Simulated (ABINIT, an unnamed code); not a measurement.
## A GW chain in ABINIT: AlHO2 (Pmn2_1)

How does a plane-wave GW calculation on AlHO2 (Pmn2_1) run from the first input to the gap?

Main program and level: ABINIT 10.8.3; LDA and many-body steps on it, plane waves.

## Step 1: The starting structure

It takes space group Pmn2_1 (No. 31, orthorhombic). The conventional cell has a = 2.832 Å, b = 4.224 Å, c = 4.712 Å, α = 90.00°, β = 90.00°, γ = 90.00°. Nearest to Al lie 6 O at 1.86 to 2.03 Å. H has 1 O at 1.05 Å nearest. Nearest to O lie 1 H at 1.50 Å and 3 Al at 1.86 to 1.88 Å. Nearest to O lie 1 H at 1.05 Å and 3 Al at 1.96 to 2.03 Å. Farther neighbours and most contacts between anions are not listed.

The cell and positions come from the Crystallography Open Database and are kept as given unless a step says otherwise.

## Step 2: Ground state

This step: ABINIT 10.8.3; DFT, LDA, plane waves, norm-conserving pseudopotentials.

The ground-state density comes first.

run.abi reads:

```
acell 3*1.0 Angstrom
rprim 
  2.832030000000 0.000000000000 0.000000000000
  0.000000000000 4.224170000000 0.000000000000
  0.000000000000 0.000000000000 4.712470000000
ntypat 3
znucl 13 1 8
natom 8
typat 1 1 2 2 3 3 3 3
xred 
  0.000000000000 0.725100000000 -0.000000000000
  0.500000000000 0.274900000000 0.500000000000
  0.000000000000 0.800200000000 0.483400000000
  0.500000000000 0.199800000000 0.983400000000
  0.000000000000 0.501300000000 0.656000000000
  0.500000000000 0.498700000000 0.156000000000
  0.000000000000 0.000800000000 0.353000000000
  0.500000000000 0.999200000000 0.853000000000
pp_dirpath "pseudos"
pseudos "Al.upf, H.upf, O.upf"
ecut 36
ngkpt 8 6 4
nshiftk 1
shiftk 0 0 0
kptopt 1
chksymbreak 0
nband 24
occopt 1
tolvrs 1e-10
nstep 60
prtwf 0
optforces 0
optstress 0
indata_prefix "in"
outdata_prefix "out"
tmpdata_prefix "tmp"
```

The run is started by

```sh
> OMP_NUM_THREADS=1 mpirun -n 4 abinit run.abi > log
```

Numbers of over 12 decimals in the logs are rounded to 6 here.

What it wrote:

```text
.Version 10.8.3 of ABINIT. v10.8.2 released Aug 2026.

 Symmetries : space group Pm n 2_1 (# 31); Bravais oP (primitive ortho.)
================================================================================
 Values of the parameters that define the memory need of the present run
     intxc =       0    ionmov =       0      iscf =       7    lmnmax =       6
     lnmax =       6     mgfft =      50  mpssoang =       3    mqgrid =    3001
     natom =       8  nloc_mem =       1    nspden =       1   nspinor =       1
    nsppol =       1      nsym =       4    n1xccc =    2501    ntypat =       3
    occopt =       1   xclevel =       1
-    mband =          24        mffmem =           1         mkmem =          15
       mpw =        3946          nfft =       67500          nkpt =          60
================================================================================
  Rough estimation (10% accuracy) of disk space for files :
================================================================================

--------------------------------------------------------------------------------
------------- Echo of variables that govern the present computation ------------
--------------------------------------------------------------------------------
 -outvars: echo values of preprocessed input variables --------
            acell      1.8897261259E+00  1.8897261259E+00  1.8897261259E+00 Bohr

      chksymbreak           0
             ecut      3.60000000E+01 Hartree
-          fftalg         312

              ixc       -1012
              kpt      0.00000000E+00  0.00000000E+00  0.00000000E+00
                       1.25000000E-01  0.00000000E+00  0.00000000E+00
                       2.50000000E-01  0.00000000E+00  0.00000000E+00
                       3.75000000E-01  0.00000000E+00  0.00000000E+00
                       5.00000000E-01  0.00000000E+00  0.00000000E+00
                       0.00000000E+00  1.66666667E-01  0.00000000E+00
                       1.25000000E-01  1.66666667E-01  0.00000000E+00
                       2.50000000E-01  1.66666667E-01  0.00000000E+00
                       3.75000000E-01  1.66666667E-01  0.00000000E+00
   [... 39 further rows ...]
                       3.75000000E-01  1.66666667E-01  5.00000000E-01
                       5.00000000E-01  1.66666667E-01  5.00000000E-01
                       outvar_i_n : Printing only first  50 k-points.
         kptrlatt        8    0    0      0    6    0      0    0    4
          kptrlen      3.56211107E+01
P           mkmem          15
            natom           8
            nband          24
            ngfft          30      45      50
             nkpt          60
            nstep          60
             nsym           4
           ntypat           3
              occ      2.000000  2.000000  2.000000  2.000000  2.000000  2.000000
                       2.000000  2.000000  2.000000  2.000000  2.000000  2.000000
                       2.000000  2.000000  2.000000  2.000000  0.000000  0.000000
                       0.000000  0.000000  0.000000  0.000000  0.000000  0.000000
        optforces           0
        optstress           0
            prtwf           0
            rprim      2.8320300000E+00  0.0000000000E+00  0.0000000000E+00
[...]
spgroup          31

           tolvrs      1.00000000E-10

             xred      0.0000000000E+00  7.2510000000E-01  0.0000000000E+00
[...]
znucl       13.00000    1.00000    8.00000

================================================================================

 chkinp: Checking input parameters for consistency.

================================================================================
== DATASET  1 ==================================================================
-   mpi_nproc: 4, omp_nthreads: 1 (-1 if OMP is not activated)

--- !DatasetInfo
iteration_state: {dtset: 1, }
dimensions: {natom: 8, nkpt: 60, mband: 24, nsppol: 1, nspinor: 1, nspden: 1, mpw: 3946, }
cutoff_energies: {ecut:  36.0, pawecutdg:  -1.0, }
electrons: {nelect:   3.20000000E+01, charge:   0.00000000E+00, occopt:   1.00000000E+00, tsmear:   1.00000000E-02, }

 Real(R)+Recip(G) space primitive vectors, cartesian coordinates (Bohr,Bohr^-1):
 R(1)=  5.3517611  0.0000000  0.0000000  G(1)=  0.1868544  0.0000000  0.0000000
 R(2)=  0.0000000  7.9825244  0.0000000  G(2)=  0.0000000  0.1252737  0.0000000
 R(3)=  0.0000000  0.0000000  8.9052777  G(3)=  0.0000000  0.0000000  0.1122930
 Unit cell volume ucvol=  3.8043848E+02 bohr^3
 Angles (23,13,12)=  9.00000000E+01  9.00000000E+01  9.00000000E+01 degrees

 getcut: wavevector=  0.0000  0.0000  0.0000  ngfft=  30  45  50
         ecut(hartree)=     36.000   => boxcut(ratio)=   2.04078

--- Pseudopotential description ------------------------------------------------
- Al Generated using ONCVPSP code by D. R. Hamann
- 13.00000   3.00000  180309                  znucl, zion, pspdat
12 -1012 2 -1 1854                            pspcod,pspxc,lmax,lloc,mmax
     nproj     2     2     2
  pspatm : epsatm=    0.57439143
         --- l  ekb(1:nproj) -->
[...]
pspatm: atomic psp has been read  and splines computed

- H Generated using ONCVPSP code by D. R. Hamann
-  1.00000   1.00000  180309                  znucl, zion, pspdat
12 -1012 1 -1 1180                            pspcod,pspxc,lmax,lloc,mmax
     nproj     2     1     0
  pspatm : epsatm=    0.35439867
         --- l  ekb(1:nproj) -->
[...]
1   -0.275071
 pspatm: atomic psp has been read  and splines computed

- O Generated using ONCVPSP code by D. R. Hamann
-  8.00000   6.00000  201201                  znucl, zion, pspdat
12 -1012 2 -1 926                             pspcod,pspxc,lmax,lloc,mmax
     nproj     2     2     1
  pspatm : epsatm=    6.27558587
         --- l  ekb(1:nproj) -->
[...]
2   -1.033686
 pspatm: atomic psp has been read  and splines computed

   8.62717557E+02                                ecore*ucvol(ha*bohr**3)
--------------------------------------------------------------------------------

_setup2: Arith. and geom. avg. npw (full set) are    3924.766    3924.754

================================================================================

--- !BeginCycle
iteration_state: {dtset: 1, }
solver: {iscf: 7, nstep: 60, nline: 4, wfoptalg: 0, }
tolerances: {tolvrs: 1.00E-10, }

     iter   Etot(hartree)      deltaE(h)  residm     vres2
 ETOT  1  -71.974352094619    -7.197E+01 1.475E-01 6.271E+02
 ETOT  2  -72.041521370899    -6.717E-02 2.647E-02 5.173E+02
 ETOT  3  -72.302709329773    -2.612E-01 3.064E-02 4.308E+00
 ETOT  4  -72.304492482723    -1.783E-03 7.990E-03 4.496E-01
 ETOT  5  -72.304660343033    -1.679E-04 6.796E-03 9.927E-02
 ETOT  6  -72.304676405778    -1.606E-05 5.080E-03 3.461E-03
 ETOT  7  -72.304676717815    -3.120E-07 4.406E-03 5.655E-05
 ETOT  8  -72.304676729540    -1.173E-08 1.654E-03 7.557E-07
 ETOT  9  -72.304676729711    -1.700E-10 1.535E-03 7.370E-09
 ETOT 10  -72.304676729711    -9.663E-13 9.232E-04 2.805E-10
 ETOT 11  -72.304676729712    -6.253E-13 9.861E-04 5.662E-12

 At SCF step   11       vres2   =  5.66E-12 < tolvrs=  1.00E-10 =>converged.

--- !ResultsGS
iteration_state: {dtset: 1, }
comment   : Summary of ground state results
lattice_vectors:
- [  5.3517611,   0.0000000,   0.0000000, ]
- [  0.0000000,   7.9825244,   0.0000000, ]
- [  0.0000000,   0.0000000,   8.9052777, ]
lattice_lengths: [   5.35176,    7.98252,    8.90528, ]
lattice_angles: [ 90.000,  90.000,  90.000, ] # degrees, (23, 13, 12)
lattice_volume:   3.8043848E+02
convergence: {deltae: -6.253E-13, res2:  5.662E-12, residm:  9.861E-04, diffor:  0.000E+00, }
etotal    :  -7.23046767E+01
entropy   :   0.00000000E+00
fermie    :   1.64908941E-01
cartesian_stress_tensor: null
pressure_GPa: null
xred      :
- [  0.0000E+00,   7.2510E-01,   0.0000E+00, Al]
- [  5.0000E-01,   2.7490E-01,   5.0000E-01, Al]
- [  0.0000E+00,   8.0020E-01,   4.8340E-01,  H]
- [  5.0000E-01,   1.9980E-01,   9.8340E-01,  H]
- [  0.0000E+00,   5.0130E-01,   6.5600E-01,  O]
- [  5.0000E-01,   4.9870E-01,   1.5600E-01,  O]
- [  0.0000E+00,   8.0000E-04,   3.5300E-01,  O]
- [  5.0000E-01,   9.9920E-01,   8.5300E-01,  O]
cartesian_forces: null
force_length_stats: {min: null, max: null, mean: null, }

 Integrated electronic density in atomic spheres:
 ------------------------------------------------
 Atom  Sphere_radius  Integrated_density
[...]
================================================================================

 ----iterations are completed or convergence reached----

 Mean square residual over all n,k,spin=   56.028E-07; max=  98.612E-05
 reduced coordinates (array xred) for    8 atoms
[...]
0.500000000000      0.199800000000      0.983400000000
       0.000000000000      0.501300000000      0.656000000000
       0.500000000000      0.498700000000      0.156000000000
       0.000000000000      0.000800000000      0.353000000000
       0.500000000000      0.999200000000      0.853000000000
 rms dE/dt=  0.0000E+00; max dE/dt=  0.0000E+00; dE/dt below (all hartree)
    1       0.000000000000      0.000000000000      0.000000000000
    2       0.000000000000      0.000000000000      0.000000000000
    3       0.000000000000      0.000000000000      0.000000000000
    4       0.000000000000      0.000000000000      0.000000000000
    5       0.000000000000      0.000000000000      0.000000000000
    6       0.000000000000      0.000000000000      0.000000000000
    7       0.000000000000      0.000000000000      0.000000000000
    8       0.000000000000      0.000000000000      0.000000000000

 cartesian coordinates (angstrom) at end:
    1      0.000000     3.062946     0.000000
    2      1.416015     1.161224     2.356235
    3      0.000000     3.380181     2.278008
    4      1.416015     0.843989     4.634243
    5      0.000000     2.117576     3.091380
    6      1.416015     2.106594     0.735145
    7      0.000000     0.00337934     1.663502
    8      1.416015     4.220791     4.019737
 length scales=  1.889726125908  1.889726125908  1.889726125908 bohr
              =  1.000000000000  1.000000000000  1.000000000000 angstroms
 prteigrs : about to open file out_EIG
 Fermi (or HOMO) energy (hartree) =   0.16491   Average Vxc (hartree)=  -0.43280
 Eigenvalues (hartree) for nkpt=  60  k points:
 kpt#   1, nband= 24, wtk=  0.00521, kpt=  0.0000  0.0000  0.0000 (reduced coord)
  -0.55594   -0.48063   -0.44132   -0.43065   -0.12247   -0.05743   -0.02209   -0.00417
   0.05722    0.06814    0.09797    0.12256    0.12696    0.14371    0.15673    0.16491
   0.38583    0.49446    0.49970    0.55338    0.58117    0.64707    0.68689    0.71238
 prteigrs : prtvol=0 or 1, do not print more k-points.

--- !EnergyTerms
iteration_state     : {dtset: 1, }
comment             : Components of total free energy in Hartree
kinetic             :  4.82119344735345E+01
hartree             :  1.74075607591926E+01
xc                  : -1.97954798305104E+01
Ewald energy        : -5.69286697586159E+01
psp_core            :  2.26769268247611E+00
local_psp           : -5.29581577656176E+01
non_local_psp       : -1.05095572901714E+01
total_energy        : -7.23046767297121E+01
total_energy_eV     : -1.96751048588299E+03
band_energy         : -2.64897344373154E+00

== END DATASET(S) ==============================================================
================================================================================

 -outvars: echo values of variables after computation  --------
           etotal     -7.2304676730E+01
            nband          24
             nkpt          60
          spgroup          31
 [... the other variables as echoed above ...]

 Calculation completed.
```

It took 97 s on 4 MPI ranks of Intel Xeon Platinum 8259CL at 2.50GHz (Skylake/Cascade Lake), shared host; peak memory 0.4 GiB.

Numbers from this step:

```
total energy               : -1967.5105 eV
gap                        : 6.012 eV
k of the valence top       : 0, 0, 0
k of the conduction bottom : 0, 0, 0
least direct gap           : 6.012 eV
```

The gap is direct, at Γ.

(Part 1 of 3 ends here.)

[Paths, hosts, dates, memory and timing lines, banners, echoed tables and standing remarks are left out of the program output.]

[Logs are printed without paths, hosts, clocks, repeated set-up lines and the standing remarks that a program may print on its own settings, such as how far it seeks lower states.]

[Runs of the session that timed out or met a known fault of the program may be left out.]

[Hosts, paths, dates, database ids (printed as entryN), source tags and the programs' standing remarks are cut or masked in the printed files.]

[G0W0 gaps are taken among the corrected bands and points alone; a level outside them can change the order at an edge.]

[Where the unnamed code stands beside ABINIT at settings called matched, ABINIT's density can come from a denser mesh and the files from another edition; pairs whose starting gaps differed by over 0.03 eV were left out, so agreement reads better than it is.]
